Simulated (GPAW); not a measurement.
Records of electronic-structure calculations.

```
Optical response of AlN
1.0
     0.00000    2.18399    2.18399
     2.18399    0.00000    2.18399
     2.18399    2.18399    0.00000
Al N
1 1
Direct
  0.00000 0.00000 0.00000
  0.25000 0.25000 0.25000
# method: DFT, LDA, plane-wave PAW (GPAW data sets), scalar-relativistic, RPA, optical limit (and 2 further levels or steps)
# program: GPAW 26.7.0
# settings of one run: response mesh 16×16×16, line width 0.1 eV, local field cutoff 80 eV, cutoff 450 eV, RPA kernel
# cost: 3 runs, 28 s in all on 1 thread of Arm Neoverse V1, shared host (the runs of this entry)
# notes: Excitons and phonon-assisted transitions are missing; LDA gaps are as a rule too small, which pulls the onset down and ε∞ up. Distinct maxima of Im ε, read by a parabola through the highest points, lie at 6.86 eV (7.1), 7.60 eV (8.1), 7.92 eV (8.1) and 12.78 eV (5.0).
# electronic dielectric constant ε∞, mean over x, y and z (by symmetry where fewer were run) (RPA): 4.49
# main peak of Im epsilon, first axis: 7.60 eV
```

[Machine, clock and banner lines and Python warnings are left out of the logs.]

[Logs are printed without paths, hosts, clocks, repeated set-up lines and the standing remarks that a program may print on its own settings, such as how far it seeks lower states.]

[Hosts, paths, dates, database ids (printed as entryN), source tags and the programs' standing remarks are cut or masked in the printed files.]
